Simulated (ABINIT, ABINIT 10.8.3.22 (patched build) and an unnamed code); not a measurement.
# Do two plane-wave codes agree on CaO (Fm-3m)?

Aim: repeat a many-body step on CaO (Fm-3m) in a second program.

Calculated with ABINIT 10.8.3.22 (patched build) and the unnamed code; PBE and many-body steps on it, plane waves.

### Step 1. The structure

Symmetry: Fm-3m, No. 225, cubic system. Conventional cell: a = 4.807 Å, b = 4.807 Å, c = 4.807 Å, α = 90.00°, β = 90.00°, γ = 90.00°. Nearest to Ca lie 6 O at 2.40 Å. Nearest to O lie 6 Ca at 2.40 Å. Farther neighbours and most contacts between anions are not listed.

The cell and positions are those that the Materials Project relaxed with its own functionals (PBE, PBE+U or r2SCAN), kept fixed.

### Step 2. Empty states on the mesh, 4×4×4 mesh, 98 bands

This step: ABINIT 10.8.3.22 (patched build); DFT, PBE, plane waves, norm-conserving pseudopotentials.

The sums over transitions need many empty states on a uniform mesh; this step solves for them.

run.abi

```
acell 3*1.0 Angstrom
rprim 
  -0.000000000000 2.403555696000 2.403555696000
  2.403555696000 -0.000000000000 2.403555696000
  2.403555696000 2.403555696000 -0.000000000000
ntypat 2
znucl 20 8
natom 2
typat 1 2
xred 
  0.000000000000 0.000000000000 0.000000000000
  0.500000000000 0.500000000000 0.500000000000
pp_dirpath "pseudos"
pseudos "Ca.upf, O.upf"
ecut 36
ngkpt 4 4 4
nshiftk 1
shiftk 0 0 0
kptopt 1
chksymbreak 0
iscf -2
irdden 1
istwfk *1
nband 98
nbdbuf 8
tolwfr 1e-09
nstep 60
prtvol 0
indata_prefix "in"
outdata_prefix "out"
tmpdata_prefix "tmp"
```

Launch:

```bash
$ abinit run.abi > log
```

Numbers of over 12 decimals in the logs are rounded to 6 here.

What it wrote:

```text
.Version 10.8.3.22 of ABINIT. v10.8.2 released Aug 2026.

 Symmetries : space group Fm -3 m (#225); Bravais cF (face-center cubic)
[... echo of the input left out ...]
== DATASET  1 ==================================================================
-   mpi_nproc: 1, omp_nthreads: -1 (-1 if OMP is not activated)

--- !DatasetInfo
iteration_state: {dtset: 1, }
dimensions: {natom: 2, nkpt: 8, mband: 98, nsppol: 1, nspinor: 1, nspden: 1, mpw: 1964, }
cutoff_energies: {ecut:  36.0, pawecutdg:  -1.0, }
[...]
4.18821    4.18821    4.18821    4.27005    4.27005    4.28286    4.33639    4.33639
   4.33639    4.36491    4.36491    4.36491    4.44859    4.44901    4.44945    4.44994
   4.45043    4.45562
 prteigrs : prtvol=0 or 1, do not print more k-points.

== END DATASET(S) ==============================================================
================================================================================

 -outvars: echo values of variables after computation  --------
            nband          98
             nkpt           8
          spgroup         225
 [... the other variables as echoed above ...]

 Calculation completed.
```

It took 37 s on 1 MPI rank of Arm Neoverse V1, shared host; peak memory 0.08 GiB.

This step gave:

- gap: 3.662 eV
- k of the valence top: 0, 0, 0
- k of the conduction bottom: 0.5, 0.5, 0
- least direct gap: 4.035 eV
- k points computed: 8
- lowest point of the top converged band, above the valence top: 104.9960 eV

On this mesh the gap is 3.662 eV.

The density comes from a self-consistent run that is not shown.

### Step 3. Screening, 4×4×4 mesh, 41 bands, screening to 141.5 eV

The RPA dielectric matrix is built and inverted for each q.

This step: RPA screening on PBE, plane waves, norm-conserving pseudopotentials.

run.abi, as its differences from that of step 2:

```diff
@@ -20,10 +20,11 @@
 chksymbreak 0
-iscf -2
-irdden 1
 istwfk *1
-nband 98
-nbdbuf 8
-tolwfr 1e-09
-nstep 60
-prtvol 0
+occopt 1
+irdwfk 1
+optdriver 3
+nband 41
+ecuteps 5.2
+inclvkb 2
+awtr 1
+symchi 1
 indata_prefix "in"
```

Launch:

```bash
$ abinit run.abi > log
```

What it wrote:

```text
.Version 10.8.3.22 of ABINIT. v10.8.2 released Aug 2026.

 Symmetries : space group Fm -3 m (#225); Bravais cF (face-center cubic)
[... echo of the input left out ...]
== DATASET  1 ==================================================================
-   mpi_nproc: 1, omp_nthreads: -1 (-1 if OMP is not activated)

--- !DatasetInfo
iteration_state: {dtset: 1, }
dimensions: {natom: 2, nkpt: 8, mband: 41, nsppol: 1, nspinor: 1, nspden: 1, mpw: 1964, }
cutoff_energies: {ecut:  36.0, pawecutdg:  -1.0, }
electrons: {nelect:   1.60000000E+01, charge:   0.00000000E+00, occopt:   1.00000000E+00, tsmear:   1.00000000E-02, }

 SCREENING: Calculation of the susceptibility and dielectric matrices

 Based on a program developped by R.W. Godby, V. Olevano, G. Onida, and L. Reining.
 Incorporated in ABINIT by V. Olevano, G.-M. Rignanese, and M. Torrent.
.Using double precision arithmetic ; gwpc =  8

[... cell and pseudopotentials left out ...]
--------------------------------------------------------------------------------

 ==== K-mesh for the wavefunctions ====
 Number of points in the irreducible wedge :     8
[... list of points left out ...]
 Together with 48 symmetry operations and time-reversal symmetry
 yields    64 points in the full Brillouin Zone.

 ==== Q-mesh for the screening function ====
 Number of points in the irreducible wedge :     8
[... list of points left out ...]
 Together with 48 symmetry operations and time-reversal symmetry
 yields    64 points in the full Brillouin Zone.

 setmesh: FFT mesh size selected  =    24x   24x   24
          total number of points  =        13824

 vcoul_init : cutoff-mode = AUXILIARY_FUNCTION
 q-points for optical limit:   1
     1)      0.000010    0.000020    0.000030

- screening: taking advantage of time-reversal symmetry
- Maximum band index for partially occupied states nbvw = 8
- Remaining bands to be divided among processors   nbcw = 33
- Number of bands treated by each node ~33

 Number of electrons calculated from density =   16.0000; Expected =   16.0000
 average of density, n =  0.085375
 r_s =    1.4088
 omega_plasma =   28.1852 [eV]

 calculating chi0 at frequencies [eV] :
  1    0.000000E+00    0.000000E+00
  2    0.000000E+00    2.818519E+01

--------------------------------------------------------------------------------
  q-point number  1        q = ( 0.000000, 0.000000, 0.000000) [r.l.u.]
--------------------------------------------------------------------------------
[... chi0 elements left out ...]
 For q-point:  0.000010 0.000020 0.000030
  dielectric constant =   3.6766
  dielectric constant without local fields =   4.0276

  Average fulfillment of the sum rule on Im[epsilon] for q-point    1 :     47.75  [%]
[... wings left out ...]
  q-point number  2        q = ( 0.250000, 0.000000, 0.000000) [r.l.u.]
--------------------------------------------------------------------------------
[... chi0 elements left out ...]
  Average fulfillment of the sum rule on Im[epsilon] for q-point    2 :     66.02  [%]

 [... 6 further q-points ...]
```

Elapsed: 12 s, on 1 MPI rank; peak memory 0.14 GiB.

Numbers from this step:

| Property | Result |
| --- | --- |
| ε∞ with local fields, on this mesh, along the program's q direction | 3.677 |
| the same without local fields | 4.028 |
| plasma frequency | 28.19 eV |
| plane waves in the screening matrix | 113 |

Local fields lower ε∞ by 9 %. On a Γ-centred mesh this coarse the value itself is usually too large, while a short band sum pulls it down.

### Step 4. ABINIT, norm-conserving, Godby-Needs plasmon pole

The self-energy is evaluated for the states that the input lists, and the levels follow from it, in one-shot runs by the linearised quasiparticle equation.

This step: G0W0 on PBE, plane waves, norm-conserving pseudopotentials.

run.abi, as its differences from that of step 3:

```diff
@@ -23,8 +23,17 @@
 irdwfk 1
-optdriver 3
+optdriver 4
 nband 41
+gwcalctyp 0
+ecutsigx 36
+symsigma 1
+nkptgw 2
+kptgw 
+  0.0000000000 0.0000000000 0.0000000000
+  0.5000000000 0.5000000000 0.0000000000
+bdgw 
+  6 12
+  7 10
 ecuteps 5.2
-inclvkb 2
-awtr 1
-symchi 1
+irdscr 1
+ppmodel 1
 indata_prefix "in"
```

Launch:

```bash
$ abinit run.abi > log
```

What it wrote:

```text
.Version 10.8.3.22 of ABINIT. v10.8.2 released Aug 2026.

 Symmetries : space group Fm -3 m (#225); Bravais cF (face-center cubic)
[... echo of the input left out ...]
== DATASET  1 ==================================================================
-   mpi_nproc: 1, omp_nthreads: -1 (-1 if OMP is not activated)

--- !DatasetInfo
iteration_state: {dtset: 1, }
dimensions: {natom: 2, nkpt: 8, mband: 41, nsppol: 1, nspinor: 1, nspden: 1, mpw: 1964, }
cutoff_energies: {ecut:  36.0, pawecutdg:  -1.0, }
electrons: {nelect:   1.60000000E+01, charge:   0.00000000E+00, occopt:   1.00000000E+00, tsmear:   1.00000000E-02, }

 SIGMA: Calculation of the GW corrections

 Based on a program developped by R.W. Godby, V. Olevano, G. Onida, and L. Reining.
 Incorporated in ABINIT by V. Olevano, G.-M. Rignanese, and M. Torrent.
.Using double precision arithmetic ; gwpc =  8

[... cell and pseudopotentials left out ...]
--------------------------------------------------------------------------------

 ==== K-mesh for the wavefunctions ====
 Number of points in the irreducible wedge :     8
[... list of points left out ...]
 Together with 48 symmetry operations and time-reversal symmetry
 yields    64 points in the full Brillouin Zone.

 ==== Q-mesh for screening function ====
 Number of points in the irreducible wedge :     8
[... list of points left out ...]
 Together with 48 symmetry operations and time-reversal symmetry
 yields    64 points in the full Brillouin Zone.

 vcoul_init : cutoff-mode = AUXILIARY_FUNCTION
 q-points for optical limit:   1
     1)      0.000010    0.000020    0.000030
 setmesh: FFT mesh size selected  =    36x   36x   36
          total number of points  =        46656

 Number of electrons calculated from density =   16.0000; Expected =   16.0000
 average of density, n =  0.085375
 r_s =    1.4088
 omega_plasma =   28.1852 [eV]

 === KS Band Gaps ===
  >>>> For spin  1
   Minimum direct gap =   4.0354 [eV], located at k-point      :   0.5000  0.5000  0.0000
   Fundamental gap    =   3.6617 [eV], Top of valence bands at :   0.0000  0.0000  0.0000
                                       Bottom of conduction at :   0.5000  0.5000  0.0000
 SIGMA fundamental parameters:
 PLASMON POLE MODEL  1
 number of plane-waves for SigmaX                 1917
 number of plane-waves for SigmaC and W            113
 number of plane-waves for wavefunctions          1917
 number of bands                                    41
 number of independent spin polarizations            1
 number of spinorial components                      1
 number of k-points in IBZ                           8
 number of q-points in IBZ                           8
 number of symmetry operations                      48
 number of k-points in BZ                           64
 number of q-points in BZ                           64
 number of frequencies for dSigma/dE                 9
 frequency step for dSigma/dE [eV]                0.25
 number of omega for Sigma on real axis              0
 max omega for Sigma on real axis  [eV]           0.00
 zcut for avoiding poles [eV]                     0.10

 EPSILON^-1 parameters (SCR file):
 dimension of the eps^-1 matrix on file            113
 dimension of the eps^-1 matrix used               113
 number of plane-waves for wavefunctions          1917
 number of bands                                    41
 number of q-points in IBZ                           8
 number of frequencies                               2
 number of real frequencies                          1
 number of imag frequencies                          1

 matrix elements of self-energy operator (all in [eV])

 Perturbative Calculation

--- !SelfEnergy_ee
iteration_state: {dtset: 1, }
kpoint     : [   0.000,    0.000,    0.000, ]
spin       : 1
KS_gap     :    4.745
QP_gap     :    6.045
Delta_QP_KS:    1.300
data: !SigmaeeData |
     Band     E0 <VxcDFT>   SigX SigC(E0)      Z dSigC/dE  Sig(E)    E-E0       E
        6   5.095 -19.399 -24.614   4.570   0.789  -0.268 -19.908  -0.510   4.585
        7   5.095 -19.399 -24.614   4.570   0.789  -0.268 -19.908  -0.510   4.585
        8   5.095 -19.399 -24.614   4.570   0.789  -0.268 -19.908  -0.510   4.585
        9   9.840 -10.909  -6.359  -3.617   0.847  -0.181 -10.119   0.791  10.631
       10  11.332 -13.905  -6.986  -4.162   0.844  -0.184 -11.577   2.328  13.660
       11  11.332 -13.905  -6.986  -4.162   0.844  -0.184 -11.577   2.328  13.660
       12  11.332 -13.905  -6.986  -4.162   0.844  -0.184 -11.577   2.328  13.660

--- !SelfEnergy_ee
iteration_state: {dtset: 1, }
kpoint     : [   0.500,    0.500,    0.000, ]
spin       : 1
KS_gap     :    4.035
QP_gap     :    6.218
Delta_QP_KS:    2.183
data: !SigmaeeData |
     Band     E0 <VxcDFT>   SigX SigC(E0)      Z dSigC/dE  Sig(E)    E-E0       E
        7   4.721 -18.930 -24.281   4.544   0.790  -0.266 -19.567  -0.637   4.084
        8   4.721 -18.930 -24.281   4.544   0.790  -0.266 -19.567  -0.637   4.084
        9   8.757 -11.435  -5.853  -3.767   0.852  -0.174  -9.889   1.546  10.303
       10  13.145 -16.134  -8.827  -4.153   0.834  -0.199 -13.503   2.631  15.776

== END DATASET(S) ==============================================================
================================================================================

 -outvars: echo values of variables after computation  --------
           etotal      0.0000000000E+00
            nband          41
             nkpt           8
          spgroup         225
 [... the other variables as echoed above ...]

 Calculation completed.
```

It took 5.8 s on 1 MPI rank; peak memory 0.15 GiB.

Numbers from this step:

| Item | Value |
| --- | --- |
| G0W0 gap on the points computed | 5.718 eV |
| starting gap on the mesh | 3.662 eV |
| k of the valence top | 0, 0, 0 |
| k of the conduction bottom | 0.5, 0.5, 0 |
| Z at the valence top | 0.789 |
| Z at the conduction bottom | 0.852 |
| least direct G0W0 gap on the computed points | 6.046 eV |

The gap on the mesh goes from 3.66 eV to 5.72 eV, a correction of +2.06 eV.

### Step 5. Screening, 4×4×4 mesh, 41 bands, screening to 141.5 eV

This step: RPA screening on PBE, plane waves, norm-conserving pseudopotentials.

run.abi, as its differences from that of step 4:

```diff
@@ -23,17 +23,14 @@
 irdwfk 1
-optdriver 4
+optdriver 3
 nband 41
-gwcalctyp 0
-ecutsigx 36
-symsigma 1
-nkptgw 2
-kptgw 
-  0.0000000000 0.0000000000 0.0000000000
-  0.5000000000 0.5000000000 0.0000000000
-bdgw 
-  6 12
-  7 10
 ecuteps 5.2
-irdscr 1
-ppmodel 1
+inclvkb 2
+awtr 1
+symchi 1
+gwcalctyp 2
+nfreqre 16
+freqremax 40 eV
+nfreqim 8
+spmeth 1
+nomegasf 120
 indata_prefix "in"
```

Launch:

```bash
$ abinit run.abi > log
```

What it wrote:

```text
.Version 10.8.3.22 of ABINIT. v10.8.2 released Aug 2026.

 Symmetries : space group Fm -3 m (#225); Bravais cF (face-center cubic)
[... echo of the input left out ...]
== DATASET  1 ==================================================================
-   mpi_nproc: 1, omp_nthreads: -1 (-1 if OMP is not activated)

--- !DatasetInfo
iteration_state: {dtset: 1, }
dimensions: {natom: 2, nkpt: 8, mband: 41, nsppol: 1, nspinor: 1, nspden: 1, mpw: 1964, }
cutoff_energies: {ecut:  36.0, pawecutdg:  -1.0, }
electrons: {nelect:   1.60000000E+01, charge:   0.00000000E+00, occopt:   1.00000000E+00, tsmear:   1.00000000E-02, }

 SCREENING: Calculation of the susceptibility and dielectric matrices

 Based on a program developped by R.W. Godby, V. Olevano, G. Onida, and L. Reining.
 Incorporated in ABINIT by V. Olevano, G.-M. Rignanese, and M. Torrent.
.Using double precision arithmetic ; gwpc =  8

[... cell and pseudopotentials left out ...]
--------------------------------------------------------------------------------

 ==== K-mesh for the wavefunctions ====
 Number of points in the irreducible wedge :     8
[... list of points left out ...]
 Together with 48 symmetry operations and time-reversal symmetry
 yields    64 points in the full Brillouin Zone.

 ==== Q-mesh for the screening function ====
 Number of points in the irreducible wedge :     8
[... list of points left out ...]
 Together with 48 symmetry operations and time-reversal symmetry
 yields    64 points in the full Brillouin Zone.

 setmesh: FFT mesh size selected  =    24x   24x   24
          total number of points  =        13824

 vcoul_init : cutoff-mode = AUXILIARY_FUNCTION
 q-points for optical limit:   1
     1)      0.000010    0.000020    0.000030

- screening: taking advantage of time-reversal symmetry
- Maximum band index for partially occupied states nbvw = 8
- Remaining bands to be divided among processors   nbcw = 33
- Number of bands treated by each node ~33

 Number of electrons calculated from density =   16.0000; Expected =   16.0000
 average of density, n =  0.085375
 r_s =    1.4088
 omega_plasma =   28.1852 [eV]

 calculating chi0 at frequencies [eV] :
  1    0.000000E+00    0.000000E+00
  2    2.666667E+00    0.000000E+00
  3    5.333333E+00    0.000000E+00
[...]
23    0.000000E+00    7.178278E+01
 24    0.000000E+00    1.010709E+02

--------------------------------------------------------------------------------
  q-point number  1        q = ( 0.000000, 0.000000, 0.000000) [r.l.u.]
--------------------------------------------------------------------------------
[... chi0 elements left out ...]
  [... further frequencies ...]

 No. of calculated frequencies >  15, stop printing
 For q-point:  0.000010 0.000020 0.000030
  dielectric constant =   3.6864
  dielectric constant without local fields =   4.0387

  Average fulfillment of the sum rule on Im[epsilon] for q-point    1 :     47.75  [%]
[... wings left out ...]
  q-point number  2        q = ( 0.250000, 0.000000, 0.000000) [r.l.u.]
--------------------------------------------------------------------------------
[... chi0 elements left out ...]
  [... further frequencies ...]

 No. of calculated frequencies >  15, stop printing
  Average fulfillment of the sum rule on Im[epsilon] for q-point    2 :     66.02  [%]

 [... 6 further q-points ...]
```

Elapsed: 17 s, on 1 MPI rank; peak memory 0.17 GiB.

Numbers from this step:

| Property | Result |
| --- | --- |
| ε∞ with local fields, on this mesh, along the program's q direction | 3.686 |
| the same without local fields | 4.039 |
| plasma frequency | 28.19 eV |
| plane waves in the screening matrix | 113 |

(Continued in part 2 of 2.)

[Paths, hosts, dates, memory and timing lines, banners, echoed tables and standing remarks are left out of the program output.]

[Logs are printed without paths, hosts, clocks, repeated set-up lines and the standing remarks that a program may print on its own settings, such as how far it seeks lower states.]

[Runs of the session that timed out or met a known fault of the program may be left out.]

[Hosts, paths, dates, database ids (printed as entryN), source tags and the programs' standing remarks are cut or masked in the printed files.]

[G0W0 gaps are taken among the corrected bands and points alone; a level outside them can change the order at an edge.]

[Where the unnamed code stands beside ABINIT at settings called matched, ABINIT's density can come from a denser mesh and the files from another edition; pairs whose starting gaps differed by over 0.03 eV were left out, so agreement reads better than it is.]
